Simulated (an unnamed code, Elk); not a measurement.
**Cost against accuracy in the optics of Ba2PF (model structure)**

How far do the settings move the optical read-outs of Ba2PF (model structure)? The structure is a model built here, which may or may not match a known phase. It was built so: All Cl replaced by F and N replaced by P in the R-3m structure of Ba2NCl. The cell is first relaxed with the unnamed code.

Method: DFT, PBE, all-electron APW+lo, Dirac cores, scalar-relativistic bands, independent-particle optical response without local fields, in Elk 11.2.3 (patched build).

This is a report of a sequence of runs, with most program output left out.

**1. Starting point**

It takes space group R-3m (No. 166, trigonal). Conventional cell: a = 4.077 Å, b = 4.077 Å, c = 22.636 Å, α = 90.00°, β = 90.00°, γ = 120.00°. Ba has 3 P at 2.77 Å and 3 F at 3.30 Å nearest. Nearest to P lie 6 Ba at 2.77 Å. Nearest to F lie 6 Ba at 3.30 Å. All Cl replaced by F and N replaced by P in the R-3m structure of Ba2NCl. Farther neighbours and most contacts between anions are not listed.

**2. Relaxation**

Spectra hang on bond lengths, so the cell is first brought to its minimum.

This step: DFT, PBE, plane-wave PAW, default files, scalar-relativistic, relaxation (unnamed code).

Input file input.yaml:

```yaml
crystal:
  lattice:
    - [2.0383775897, 1.1768578501, 7.54520794]
    - [-2.0383775897, 1.1768578501, 7.54520794]
    - [0.0, -2.3537157003, 7.54520794]
  atoms:
    - { symbol: Ba, position: [0.76854418, 0.76854418, 0.76854418] }
    - { symbol: Ba, position: [0.23145582, 0.23145582, 0.23145582] }
    - { symbol: P, position: [0.5, 0.5, 0.5] }
    - { symbol: F, position: [0.0, 0.0, 0.0] }
kpoints:
  mp_grid: { grid: [7, 7, 7] }
scf:
  occupations: { method: fermi_dirac, width: 0.05 }
hamiltonian:
  xc: pbe
output:
  forces: true
  stress: true
relax:
  f_tol: 0.02
  max_steps: 50
  cell: {}
```

Run with:

```bash
> dft run input.yaml --threads 4 --pin off --max-ram 8192MiB --backend cpu --events-out ev --progress --plain --runs-dir out
```

It took 15 s on 4 threads of Arm Neoverse V2, shared host; peak memory 0.47 GiB; 56 s of CPU time.

Relaxation path:

```csv
step,energy less that of the first step (eV),largest force component (eV/Å),pressure (GPa),volume (Å³)
1,0.0000,5.1596,17.64,108.60
2,-1.8774,2.0818,6.73,114.87
3,-2.4607,0.7080,2.13,118.70
4,-2.5860,0.3187,0.35,120.10
5,-2.6021,0.0379,-0.17,119.63
6,-2.6043,0.0012,-0.09,118.80
7,-2.6046,0.0019,-0.01,118.44
8*,-2.6454,0.0033,0.49,118.44
9,-2.6497,0.0208,0.12,119.53
10,-2.6496,0.0008,0.00,119.84
11*,-2.6508,0.0009,0.00,119.84
```

Relaxation steps marked * repeat the geometry before them on a plane-wave basis chosen anew for their cell, so energy and pressure can jump there.

The run keeps the 12 symmetry operations that it works with, so distortions that break them were not tested.

```csv
"conventional cell, symmetrised",before,after,change
a (Å),4.077,4.511,+10.7 %
b (Å),4.077,4.511,+10.7 %
c (Å),22.636,20.399,-9.9 %
volume (Å³/atom),27.15,29.96,+10.3 %
```

The atoms that moved most (Å, as changes of fractional coordinates times the final cell):

```csv
atom,dx,dy,dz,length
Ba1,0.000,0.000,-0.416,0.416
Ba2,0.000,0.000,0.416,0.416
```

Final coordinates:

```xyz
4
Lattice="2.2556 1.3023 6.7996 -2.2556 1.3023 6.7996 0.0000 -2.6045 6.7996" Properties=species:S:1:pos:R:3 pbc="T T T"
Ba    0.0000    0.0000   15.2610
Ba    0.0000    0.0000    5.1377
P     0.0000    0.0000   10.1994
F     0.0000    0.0000    0.0000
```

The relaxation ends with a largest force component of 9.1e-4 eV/Å and a pressure of 0.00 GPa.

**3. Ground state**

First the ground state: is it a metal or has it a gap?

This step: DFT, PBE, all-electron APW+lo, Dirac cores, scalar-relativistic bands, ground state (Elk 11.2.3 (patched build)).

Input file elk.in:

```
tasks
  0
  120

xctype
  20

nempty
  14

lorbcnd
  .true.

rgkmax
  7.0

swidth
  0.0018375

maxscl
  100

epsengy
  1e-05

sppath
  './'

avec
  4.262467898847 2.460936988780 12.849335537145
  -4.262467898847 2.460936988780 12.849335537145
  0.000000000000 -4.921873977655 12.849335537127

atoms
  3
  'Ba.in'
  2
  0.748134231900 0.748134231900 0.748134231900   0.000 0.000 0.000
  0.251865768100 0.251865768100 0.251865768100   0.000 0.000 0.000
  'P.in'
  1
  0.500000000000 0.500000000000 0.500000000000   0.000 0.000 0.000
  'F.in'
  1
  0.000000000000 0.000000000000 0.000000000000   0.000 0.000 0.000

ngridk
  8 8 8
```

Run with:

```bash
> OMP_NUM_THREADS=4 elk
```

Numbers from this step:

```
total energy           : -16721 Ha
Fermi energy           : 5.514 eV
DOS at the Fermi level : 4.12e-5 states/eV/cell
gap on the k-mesh      : 1.140 eV
direct gap on the mesh : 1.187 eV
```

There is a gap, 1.14 eV on this mesh (points off the mesh can give less), so no carriers' term is needed.

**4. Independent particles**

With the density converged, the vertical transitions are summed over the zone.

This step: DFT, PBE, all-electron APW+lo, Dirac cores, scalar-relativistic bands, independent-particle optical response without local fields (Elk 11.2.3 (patched build)).

Changes to elk.in since step 3:

```diff
@@ -1,4 +1,7 @@
 tasks
-  0
-  120
+  121
+
+optcomp
+  1 1
+  3 3
 
@@ -17,9 +20,7 @@
 swidth
-  0.0018375
+  0.0036749
 
-maxscl
-  100
-
-epsengy
-  1e-05
+wplot
+  400 100 0
+  0.0 0.80849
```

Run with:

```bash
> OMP_NUM_THREADS=4 elk
```

Read-outs, printed or worked out from the files:

```
electronic dielectric constant ε∞, mean over x, y and z (by symmetry where fewer were run) : 6.975
```

The Im ε has structure finer than the step of the table below, so its rows give means over 1 eV, whole bins alone (the curve runs from 0 to 21.9 eV). Peaks (eV: height): E ∥ x 2.5: 4.78, 5.1: 5.54, 16.7: 2.60; E ∥ z 3.3: 10.0, 6.5: 4.65, 15.7: 2.76.

Sum at mesh points, not converged in k; values under the direct gap are tails of Lorentzian lines. The Im ε by photon energy; means over each step:

```csv
photon energy (eV),E ∥ x,E ∥ z
1,0.964,0.314
2,3.61,3.14
3,4.37,8.44
4,4.94,5.37
5,5.25,4.45
6,5.03,3.72
7,3.33,3.09
8,1.81,1.63
9,1.18,1.08
10,1.07,0.971
11,0.814,0.866
12,0.813,0.800
13,0.711,0.794
14,1.42,1.50
15,1.68,2.19
16,1.97,2.37
17,2.19,1.85
18,2.06,1.78
19,1.75,1.62
20,1.09,0.947
21,0.778,0.755
```

**5. RPA with local fields**

Local fields let the induced charge screen the field inside the cell, which as a rule lowers ε, most along directions where the density is uneven.

This step: DFT, PBE, all-electron APW+lo, Dirac cores, scalar-relativistic bands, RPA, optical limit (Elk 11.2.3 (patched build)).

Changes to elk.in since step 4:

```diff
@@ -1,3 +1,9 @@
 tasks
-  121
+  320
+
+fxctype
+  1
+
+gmaxrf
+  2.2
```

Run with:

```bash
> OMP_NUM_THREADS=4 elk
```

The run was cut off at its time limit.

**6. ALDA kernel**

The adiabatic LDA kernel adds short-range exchange and correlation to the response; in crystals it binds no excitons.

This step: DFT, PBE, all-electron APW+lo, Dirac cores, scalar-relativistic bands, linear-response TDDFT with the ALDA kernel, optical limit (Elk 11.2.3 (patched build)).

Changes to elk.in since step 5:

```diff
@@ -4,3 +4,3 @@
 fxctype
-  1
+  3
```

Run with:

```bash
> OMP_NUM_THREADS=4 elk
```

The run was cut off at its time limit.

**7. Loss at finite momentum**

The inverse dielectric function at finite momentum is what electrons and inelastic X-rays measure.

This step: DFT, PBE, all-electron APW+lo, Dirac cores, scalar-relativistic bands, RPA, finite momentum transfer (Elk 11.2.3 (patched build)).

Changes to elk.in since step 6:

```diff
@@ -4,3 +4,3 @@
 fxctype
-  3
+  1
 
@@ -9,5 +9,4 @@
 
-optcomp
-  1 1
-  3 3
+vecql
+  0.250000000000 0.000000000000 0.000000000000
 
@@ -30,3 +29,3 @@
   400 100 0
-  0.0 0.80849
+  0.0 1.10248
```

Run with:

```bash
> OMP_NUM_THREADS=4 elk
```

The run was cut off at its time limit.

**8. What came out**

```yaml
electronic_dielectric_constant_eps_infinity_mean_over_x_y_and_z_by_symmetry_where_fewer_were_run_independent_particles: 6.98
```

What this shows: On the mesh the gap is 1.14 eV and the least direct gap 1.19 eV. Excitons and phonon-assisted transitions are missing, and so are local fields; PBE gaps are as a rule too small, which pulls the onset down and ε∞ up. Spin-orbit coupling is left out although heavy atoms are present. The cell grew by 10 % in the relaxation, which can come from the guessed start or, where layers or molecules are weakly bound, from the missing dispersion term; a larger cell lowers ε. In the base run the sum runs over mesh points 0.20 Å⁻¹ apart with no interpolation, so peaks are partly noise of the mesh; over so small a direct gap single mesh points weigh heavily, so ε∞, n and their changes from run to run can be far off. Besides steps told in other documents, this task had 3 steps that ran out of time; those not told in a step above aren't shown.

[Machine, clock and banner lines and Python warnings are left out of the logs.]

[Logs are printed without paths, hosts, clocks, repeated set-up lines and the standing remarks that a program may print on its own settings, such as how far it seeks lower states.]

[Hosts, paths, dates, database ids (printed as entryN), source tags and the programs' standing remarks are cut or masked in the printed files.]
